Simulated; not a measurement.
# Preparing LiBeBO3 (P-1) as a host crystal, part 3 of 4

Before any defect goes in: LiBeBO3 (P-1) at rest, and how it screens a charge.

Plane-wave PAW DFT, PBEsol; relaxation of the host's cell and atoms; PAW set soft_1 (the session's first sound run).

So far. Step 3 (Dielectric tensors of the host): The principal values of the electronic dielectric tensor are 2.58, 2.84 and 2.88. The principal values of the static dielectric tensor are 5.65, 5.83 and 6.81.

## Step 6: Defect free supercell relaxed from its symmetric sites

This cell, the one that will hold the defects, is built from the relaxed host. Its coarser k-points can move the atoms a little, so it is relaxed from the symmetric sites, as the reference for the test of stability.

This step: plane-wave PAW DFT, PBEsol; relaxation of the defect-free supercell from its symmetric sites; PAW set soft_1.

pristine.symmetric/input.yaml

```yaml
crystal:
  lattice:
    - [9.2333609051, -0.0055202797, 0.0071527846]
    - [4.5165287994, 8.185763253, -0.05224799]
    - [3.5821756271, 3.055021256, 10.7132460539]
  atoms:
    - { symbol: Li, position: [0.3716012402, 0.0650141704, 0.3313903602] }
    - { symbol: Li, position: [0.1283987598, 0.4349858296, 0.1686096398] }
    - { symbol: Be, position: [0.1785430644, 0.363653809, 0.422025589] }
    - { symbol: Be, position: [0.3214569356, 0.136346191, 0.077974411] }
    - { symbol: B, position: [0.034854899, 0.2015617308, 0.3847463661] }
    - { symbol: B, position: [0.465145101, 0.2984382692, 0.1152536339] }
    - { symbol: O, position: [0.1650284584, 0.0496701174, 0.3802273766] }
    - { symbol: O, position: [0.3349715416, 0.4503298826, 0.1197726234] }
    - { symbol: O, position: [0.061592699, 0.345461311, 0.3539448032] }
    - { symbol: O, position: [0.438407301, 0.154538689, 0.1460551969] }
    - { symbol: O, position: [0.371081378, 0.2116083388, 0.4198068728] }
    - { symbol: O, position: [0.128918622, 0.2883916612, 0.0801931272] }
    - { symbol: Li, position: [0.3716012402, 0.0650141704, 0.8313903602] }
    - { symbol: Li, position: [0.1283987598, 0.4349858296, 0.6686096398] }
    - { symbol: Be, position: [0.1785430644, 0.363653809, 0.922025589] }
    - { symbol: Be, position: [0.3214569356, 0.136346191, 0.577974411] }
    - { symbol: B, position: [0.034854899, 0.2015617308, 0.8847463661] }
    - { symbol: B, position: [0.465145101, 0.2984382692, 0.6152536339] }
    - { symbol: O, position: [0.1650284584, 0.0496701174, 0.8802273766] }
    - { symbol: O, position: [0.3349715416, 0.4503298826, 0.6197726235] }
    - { symbol: O, position: [0.061592699, 0.345461311, 0.8539448032] }
    - { symbol: O, position: [0.438407301, 0.154538689, 0.6460551968] }
    - { symbol: O, position: [0.371081378, 0.2116083388, 0.9198068728] }
    - { symbol: O, position: [0.128918622, 0.2883916612, 0.5801931272] }
    - { symbol: Li, position: [0.3716012402, 0.5650141704, 0.3313903602] }
    - { symbol: Li, position: [0.1283987598, 0.9349858296, 0.1686096398] }
    - { symbol: Be, position: [0.1785430644, 0.863653809, 0.422025589] }
    - { symbol: Be, position: [0.3214569356, 0.636346191, 0.077974411] }
    - { symbol: B, position: [0.034854899, 0.7015617308, 0.3847463661] }
    - { symbol: B, position: [0.465145101, 0.7984382692, 0.1152536339] }
[... 60 atom lines left out ...]
    - { symbol: O, position: [0.6650284584, 0.5496701174, 0.8802273766] }
    - { symbol: O, position: [0.8349715416, 0.9503298826, 0.6197726235] }
    - { symbol: O, position: [0.561592699, 0.845461311, 0.8539448032] }
    - { symbol: O, position: [0.938407301, 0.654538689, 0.6460551968] }
    - { symbol: O, position: [0.871081378, 0.7116083388, 0.9198068728] }
    - { symbol: O, position: [0.628918622, 0.7883916612, 0.5801931272] }
basis:
  ecutwfc: 420
  xc_grid: 2
hamiltonian:
  xc: pbesol
  pseudopotentials: { kind: paw, paw: { folder: soft_1 }, xc_functional: pbe }
kpoints:
  mp_grid: { grid: [1, 1, 1], shift: [0.25, 0.25, 0.25] }
scf:
  occupations: { method: fermi_dirac, width: 0.01 }
  max_iter: 80
output:
  forces: true
relax:
  f_tol: 0.01
  max_steps: 60
  escape_saddle: false
checkpoint:
  write: "../pristine.symmetric.run"
  compress: false
  write_wavefunctions: false
  write_every: 100000
```

Started as:

```console
$ dft run input.yaml --threads 4 --pin off --max-ram 7536MiB --backend cpu --events-out ev --progress --plain --runs-dir out
```

Numbers of over 12 decimals in the logs are rounded to 6 here.

The program printed:

```text
[...]
Crystal: 96 atoms, lattice volume = 811.361 Å³
Basis set: ecut = 420 eV, 15875 PW (Γ), exchange–correlation on 128×128×160 points (8 copies of the dense FFT grid, shifted against one another)
Bands: 304, of which v1, the nominal top of the filled ones, is band 208 counted from 1 (207 counted from 0)
Symmetry: 16 space group operations
[...]
k-points: 1
[...]
SCF iter   1: F=—  HF=-34203.203736 eV  |F-HF|=—  |Δ(HF+E_count)|=         —  Δρ=1.09e-1  dr2=9.08e1  ethr=3.10e-3  ⟨swp⟩=6.0  Hψ=1344  notcnv=0  defer=33
[...]
SCF iter   9: F=-34178.958001 eV  HF=-34178.958000 eV  |F-HF|=4.46e-7  |Δ(HF+E_count)|=   1.15e-6  Δρ=7.85e-6  dr2=5.12e-7  ethr=6.01e-10  ⟨swp⟩=3.0  Hψ=908  notcnv=0
SCF 1 converged in 9 iterations: F = -34178.958001 eV  dr2 = 5.12e-7
[...]
relax step   1: F+E_penalty+E_count = -34178.95800073 eV  Δ(F+E_penalty+E_count) = +0.000e0 eV  max|allowed force component| = 1.045e-2 eV/Å  Δτ_max = 0.0000 Å  (9 SCF iters, dr2 threshold 2.50e-6 eV, accepted)
[...]
SCF iter   5: F=-34178.958147 eV  HF=-34178.958147 eV  |F-HF|=9.09e-10  |Δ(HF+E_count)|=   1.44e-8  Δρ=9.16e-7  dr2=7.24e-9  ethr=2.40e-11  ⟨swp⟩=3.0  Hψ=708  notcnv=0
SCF 2 converged in 5 iterations: F = -34178.958147 eV  dr2 = 7.24e-9
relax step   2: F+E_penalty+E_count = -34178.95814742 eV  Δ(F+E_penalty+E_count) = -1.467e-4 eV  max|allowed force component| = 4.244e-3 eV/Å  Δτ_max = 0.0010 Å  (5 SCF iters, accepted)
SCF converged after 5 iterations
Free energy (F): -34178.958147 eV
[...]
Internal energy: -34178.958147 eV  (E = F + TS)
E sigma→0 (E₀):  -34178.958147 eV
Fermi energy:    6.436723 eV
[...]
--- Forces (eV/Å), atoms counted from 1 ---
  atom   1  Li    -0.00071033    -0.00208375     0.00022605
  atom   2  Li     0.00071033     0.00208375    -0.00022605
  atom   3  Be    -0.00131943    -0.00161552     0.00338812
  atom   4  Be     0.00131943     0.00161552    -0.00338812
  atom   5  B     -0.00013103    -0.00095032    -0.00179766
  atom   6  B      0.00013103     0.00095032     0.00179766
  atom   7  O      0.00380979     0.00424427    -0.00385087
  atom   8  O     -0.00380979    -0.00424427     0.00385087
  atom   9  O      0.00160164     0.00073943     0.00000464
  atom  10  O     -0.00160164    -0.00073943    -0.00000464
  atom  11  O     -0.00375708    -0.00098042     0.00382203
  atom  12  O      0.00375708     0.00098042    -0.00382203
  atom  13  Li    -0.00071033    -0.00208375     0.00022605
  atom  14  Li     0.00071033     0.00208375    -0.00022605
  atom  15  Be    -0.00131943    -0.00161552     0.00338812
  atom  16  Be     0.00131943     0.00161552    -0.00338812
  atom  17  B     -0.00013103    -0.00095032    -0.00179766
  atom  18  B      0.00013103     0.00095032     0.00179766
  atom  19  O      0.00380979     0.00424427    -0.00385087
  atom  20  O     -0.00380979    -0.00424427     0.00385087
  atom  21  O      0.00160164     0.00073943     0.00000464
  atom  22  O     -0.00160164    -0.00073943    -0.00000464
  atom  23  O     -0.00375708    -0.00098042     0.00382203
  atom  24  O      0.00375708     0.00098042    -0.00382203
  atom  25  Li    -0.00071033    -0.00208375     0.00022605
  atom  26  Li     0.00071033     0.00208375    -0.00022605
  atom  27  Be    -0.00131943    -0.00161552     0.00338812
  atom  28  Be     0.00131943     0.00161552    -0.00338812
  atom  29  B     -0.00013103    -0.00095032    -0.00179766
  atom  30  B      0.00013103     0.00095032     0.00179766
  atom  31  O      0.00380979     0.00424427    -0.00385087
  atom  32  O     -0.00380979    -0.00424427     0.00385087
  atom  33  O      0.00160164     0.00073943     0.00000464
  atom  34  O     -0.00160164    -0.00073943    -0.00000464
  atom  35  O     -0.00375708    -0.00098042     0.00382203
  atom  36  O      0.00375708     0.00098042    -0.00382203
  atom  37  Li    -0.00071033    -0.00208375     0.00022605
  atom  38  Li     0.00071033     0.00208375    -0.00022605
  atom  39  Be    -0.00131943    -0.00161552     0.00338812
  atom  40  Be     0.00131943     0.00161552    -0.00338812
[...]
atom  85  Li    -0.00071033    -0.00208375     0.00022605
  atom  86  Li     0.00071033     0.00208375    -0.00022605
  atom  87  Be    -0.00131943    -0.00161552     0.00338812
  atom  88  Be     0.00131943     0.00161552    -0.00338812
  atom  89  B     -0.00013103    -0.00095032    -0.00179766
  atom  90  B      0.00013103     0.00095032     0.00179766
  atom  91  O      0.00380979     0.00424427    -0.00385087
  atom  92  O     -0.00380979    -0.00424427     0.00385087
  atom  93  O      0.00160164     0.00073943     0.00000464
  atom  94  O     -0.00160164    -0.00073943    -0.00000464
  atom  95  O     -0.00375708    -0.00098042     0.00382203
  atom  96  O      0.00375708     0.00098042    -0.00382203
  max |Σ_I F_I| component: 9.11e-18 eV/Å
--- Relaxed structure (2 steps of the walk, 2 accepted, 0 SCFs on fresh bases) ---
  F+E_penalty+E_count = -34178.95814742 eV   max|allowed force component| = 4.244e-3 eV/Å
  atoms:
    - { symbol: Li, position: [0.371610, 0.064979, 0.331402] }
    - { symbol: Li, position: [0.128390, 0.435021, 0.168598] }
    - { symbol: Be, position: [0.178530, 0.363672, 0.422030] }
    - { symbol: Be, position: [0.321470, 0.136328, 0.077970] }
    - { symbol: B, position: [0.034849, 0.201573, 0.384738] }
    - { symbol: B, position: [0.465151, 0.298427, 0.115262] }
    - { symbol: O, position: [0.165022, 0.049711, 0.380135] }
    - { symbol: O, position: [0.334978, 0.450289, 0.119865] }
    - { symbol: O, position: [0.061617, 0.345463, 0.353923] }
    - { symbol: O, position: [0.438383, 0.154537, 0.146077] }
    - { symbol: O, position: [0.371063, 0.211613, 0.419801] }
    - { symbol: O, position: [0.128937, 0.288387, 0.080199] }
    - { symbol: Li, position: [0.371610, 0.064979, 0.831402] }
    - { symbol: Li, position: [0.128390, 0.435021, 0.668598] }
    - { symbol: Be, position: [0.178530, 0.363672, 0.922030] }
    - { symbol: Be, position: [0.321470, 0.136328, 0.577970] }
    - { symbol: B, position: [0.034849, 0.201573, 0.884738] }
    - { symbol: B, position: [0.465151, 0.298427, 0.615262] }
    - { symbol: O, position: [0.165022, 0.049711, 0.880135] }
    - { symbol: O, position: [0.334978, 0.450289, 0.619865] }
    - { symbol: O, position: [0.061617, 0.345463, 0.853923] }
    - { symbol: O, position: [0.438383, 0.154537, 0.646077] }
    - { symbol: O, position: [0.371063, 0.211613, 0.919801] }
    - { symbol: O, position: [0.128937, 0.288387, 0.580199] }
    - { symbol: Li, position: [0.371610, 0.564979, 0.331402] }
    - { symbol: Li, position: [0.128390, 0.935021, 0.168598] }
    - { symbol: Be, position: [0.178530, 0.863672, 0.422030] }
    - { symbol: Be, position: [0.321470, 0.636328, 0.077970] }
    - { symbol: B, position: [0.034849, 0.701573, 0.384738] }
    - { symbol: B, position: [0.465151, 0.798427, 0.115262] }
    - { symbol: O, position: [0.165022, 0.549711, 0.380135] }
    - { symbol: O, position: [0.334978, 0.950289, 0.119865] }
    - { symbol: O, position: [0.061617, 0.845463, 0.353923] }
    - { symbol: O, position: [0.438383, 0.654537, 0.146077] }
    - { symbol: O, position: [0.371063, 0.711613, 0.419801] }
    - { symbol: O, position: [0.128937, 0.788387, 0.080199] }
    - { symbol: Li, position: [0.371610, 0.564979, 0.831402] }
    - { symbol: Li, position: [0.128390, 0.935021, 0.668598] }
    - { symbol: Be, position: [0.178530, 0.863672, 0.922030] }
    - { symbol: Be, position: [0.321470, 0.636328, 0.577970] }
    - { symbol: B, position: [0.034849, 0.701573, 0.884738] }
    - { symbol: B, position: [0.465151, 0.798427, 0.615262] }
    - { symbol: O, position: [0.165022, 0.549711, 0.880135] }
    - { symbol: O, position: [0.334978, 0.950289, 0.619865] }
    - { symbol: O, position: [0.061617, 0.845463, 0.853923] }
    - { symbol: O, position: [0.438383, 0.654537, 0.646077] }
    - { symbol: O, position: [0.371063, 0.711613, 0.919801] }
    - { symbol: O, position: [0.128937, 0.788387, 0.580199] }
    - { symbol: Li, position: [0.871610, 0.064979, 0.331402] }
    - { symbol: Li, position: [0.628390, 0.435021, 0.168598] }
    - { symbol: Be, position: [0.678530, 0.363672, 0.422030] }
    - { symbol: Be, position: [0.821470, 0.136328, 0.077970] }
    - { symbol: B, position: [0.534849, 0.201573, 0.384738] }
    - { symbol: B, position: [0.965151, 0.298427, 0.115262] }
    - { symbol: O, position: [0.665022, 0.049711, 0.380135] }
    - { symbol: O, position: [0.834978, 0.450289, 0.119865] }
    - { symbol: O, position: [0.561617, 0.345463, 0.353923] }
    - { symbol: O, position: [0.938383, 0.154537, 0.146077] }
    - { symbol: O, position: [0.871063, 0.211613, 0.419801] }
    - { symbol: O, position: [0.628937, 0.288387, 0.080199] }
    - { symbol: Li, position: [0.871610, 0.064979, 0.831402] }
    - { symbol: Li, position: [0.628390, 0.435021, 0.668598] }
    - { symbol: Be, position: [0.678530, 0.363672, 0.922030] }
    - { symbol: Be, position: [0.821470, 0.136328, 0.577970] }
    - { symbol: B, position: [0.534849, 0.201573, 0.884738] }
    - { symbol: B, position: [0.965151, 0.298427, 0.615262] }
    - { symbol: O, position: [0.665022, 0.049711, 0.880135] }
    - { symbol: O, position: [0.834978, 0.450289, 0.619865] }
    - { symbol: O, position: [0.561617, 0.345463, 0.853923] }
    - { symbol: O, position: [0.938383, 0.154537, 0.646077] }
    - { symbol: O, position: [0.871063, 0.211613, 0.919801] }
    - { symbol: O, position: [0.628937, 0.288387, 0.580199] }
    - { symbol: Li, position: [0.871610, 0.564979, 0.331402] }
    - { symbol: Li, position: [0.628390, 0.935021, 0.168598] }
    - { symbol: Be, position: [0.678530, 0.863672, 0.422030] }
    - { symbol: Be, position: [0.821470, 0.636328, 0.077970] }
    - { symbol: B, position: [0.534849, 0.701573, 0.384738] }
    - { symbol: B, position: [0.965151, 0.798427, 0.115262] }
    - { symbol: O, position: [0.665022, 0.549711, 0.380135] }
    - { symbol: O, position: [0.834978, 0.950289, 0.119865] }
    - { symbol: O, position: [0.561617, 0.845463, 0.353923] }
    - { symbol: O, position: [0.938383, 0.654537, 0.146077] }
    - { symbol: O, position: [0.871063, 0.711613, 0.419801] }
    - { symbol: O, position: [0.628937, 0.788387, 0.080199] }
    - { symbol: Li, position: [0.871610, 0.564979, 0.831402] }
    - { symbol: Li, position: [0.628390, 0.935021, 0.668598] }
    - { symbol: Be, position: [0.678530, 0.863672, 0.922030] }
    - { symbol: Be, position: [0.821470, 0.636328, 0.577970] }
    - { symbol: B, position: [0.534849, 0.701573, 0.884738] }
    - { symbol: B, position: [0.965151, 0.798427, 0.615262] }
    - { symbol: O, position: [0.665022, 0.549711, 0.880135] }
    - { symbol: O, position: [0.834978, 0.950289, 0.619865] }
    - { symbol: O, position: [0.561617, 0.845463, 0.853923] }
    - { symbol: O, position: [0.938383, 0.654537, 0.646077] }
    - { symbol: O, position: [0.871063, 0.711613, 0.919801] }
    - { symbol: O, position: [0.628937, 0.788387, 0.580199] }
```

It took 12 s on 4 threads of Arm Neoverse V1, shared host; peak memory 1.6 GiB; 44 s of CPU time.

Hardly anything moved in the relaxation; the energy changed by under 0.2 meV an atom.

(Continued in part 4 of 4.)

[Logs are printed without paths, hosts, clocks, repeated set-up lines and the standing remarks that a program may print on its own settings, such as how far it seeks lower states.]

[Hosts, paths, dates, database ids (printed as entryN), source tags and the programs' standing remarks are cut or masked in the printed files.]

[Runs of the host that timed out are not shown.]

[For some hosts the program warned that the k-mesh of the response run may be too coarse for force constants and the static dielectric constant; such warnings are not always shown.]
